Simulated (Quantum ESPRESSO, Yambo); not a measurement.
Two runs on BN (Qingsongite).

```xyz
2
Lattice="0.0000 1.8075 1.8075 1.8075 0.0000 1.8075 1.8075 1.8075 0.0000" Properties=species:S:1:pos:R:3 pbc="T T T"
B     0.0000    0.0000    0.0000
N     0.9037    0.9038    0.9037
```

The cell and positions come from the Crystallography Open Database and are kept as given unless a step says otherwise.

The first (Yambo, G0W0 on PBE, norm-conserving files, 8×8×8 mesh, 34 bands, screening to 142.9 eV, Godby-Needs plasmon pole) moved the gap on the mesh from 4.53 eV to 5.89 eV.

**Question.** What gap does the second give (Yambo, G0W0 on PBE, norm-conserving files, 8×8×8 mesh, 79 bands, screening to 217.7 eV, Godby-Needs plasmon pole)?

5.99 eV, that is +0.10 eV from the first. More bands and a higher cutoff deepen the correlation part, unequally for the two edges.

In the G0W0 run levels were corrected at 2 k points alone, so a gap called «on the mesh» is the least over those, and an edge elsewhere would be missed.

Measured cost of this study's runs, whether or not they are used above (PBE, BN, 2 atoms, cutoff 72 Ry), all on 4 MPI ranks of Arm Neoverse V1, shared host:

| program | run | k-mesh | bands | wall time |
| --- | --- | --- | --- | --- |
| Quantum ESPRESSO's pw.x | SCF | 10×10×10 | – | 2.4 s |
| Quantum ESPRESSO's pw.x | states at fixed density | 8×8×8 | 79 | 4.5 s |

Each time is that of one step. Some steps read the files of earlier runs, which need not all be listed here.

[Paths, hosts, dates, memory and timing lines, banners, echoed tables and standing remarks are left out of the program output.]

[Logs are printed without paths, hosts, clocks, repeated set-up lines and the standing remarks that a program may print on its own settings, such as how far it seeks lower states.]

[Runs of the session that timed out or met a known fault of the program may be left out.]

[Hosts, paths, dates, database ids (printed as entryN), source tags and the programs' standing remarks are cut or masked in the printed files.]

[This study's Quantum ESPRESSO runs used version 7.5.]
